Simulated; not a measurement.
## BeCo (Pm-3m): heat capacity C_V against temperature, fitted and tested on a withheld row

System: BeCo (Pm-3m), 1 Be and 1 Co in the cell. Cell as run: a = 2.566, b = 2.566, c = 2.566 Å, angles 90.0, 90.0, 90.0°, 2 atoms. From the study “BeCo (Pm-3m): from the cell to its phonons”.

Method: DFT PBEsol, scalar-relativistic, plane waves, PAW; PAW set soft_1. Settings shared by all rows: cutoff 420 eV, 16×16×16 k-mesh, 4×4×4 q-mesh, Gaussian occupations, smearing width 0.15 eV, collinear spin, PAW set soft 1, starting moments 0 0.43 μB. The run is spin-polarised, with a total moment of 0.37 μB a cell (absolute 0.43). These are harmonic frequencies at zero temperature: anharmonic shifts, linewidths and thermal expansion are left out.

Harmonic thermodynamic functions per atom, from the density of states. Interpolated from a 4×4×4 q mesh.

The table, with one value held back:

```csv
temperature (K),heat capacity C_V (J/mol-atom/K)
0,0.00
50,1.96
100,7.24
200,14.88
300,19.14
400,21.31
500,22.49
600,23.19
700,23.63
800,23.93
900,24.13
1000,?
```

What heat capacity C_V should the row at temperature = 1000 K hold? Fit a suitable law to the other rows.

**Law.** At high temperature the harmonic heat capacity approaches 3R as C_V = 3R (1 − Θ²/20T² + b/T⁴), a parabola in 1/T², with Θ the second-moment Debye temperature. Only rows above 0.85 × 3R are used. In symbols, C_V = c0 + c1 w + c2 w², w = 10⁴/T², with heat capacity C_V in J/mol-atom/K.

**Fit.** Least squares on 6 rows gives c0 = 24.9332, c1 = -66.5935 and c2 = 137.939.

```csv
temperature (K),w,computed,fit,computed − fit
400,0.0625,21.31,21.310,0.000
500,0.04,22.49,22.490,0.000
600,0.027778,23.19,23.190,0.000
700,0.020408,23.63,23.632,-0.002
800,0.015625,23.93,23.926,0.004
900,0.012346,24.13,24.132,-0.002
```

The intercept, 24.93, stands against 3R = 24.94 J/(mol K). From the linear term, Θ = √(−20 × 10⁴ c1 / c0) = 731 K.

**Prediction.** At temperature = 1000 K, w = 0.01, so the law predicts 24.281 J/mol-atom/K. The computed value is 24.28 J/mol-atom/K, within one unit of its last digit of the prediction. The row lies beyond the fitted rows, so this is an extrapolation. The miss is of the size of the rounding of the printed values.

Cost of the run (DFPT phonons, PBEsol, spin-polarised, BeCo, 2 atoms, k-mesh 16×16×16, cutoff 420 eV, q-mesh 4×4×4): 4.8 min of wall time on 4 threads of Intel Xeon Platinum 8488C (Sapphire Rapids), shared host.

[Logs are printed without paths, hosts, clocks, repeated set-up lines and the standing remarks that a program may print on its own settings, such as how far it seeks lower states.]

[Hosts, paths, dates, database ids (printed as entryN), source tags and the programs' standing remarks are cut or masked in the printed files.]
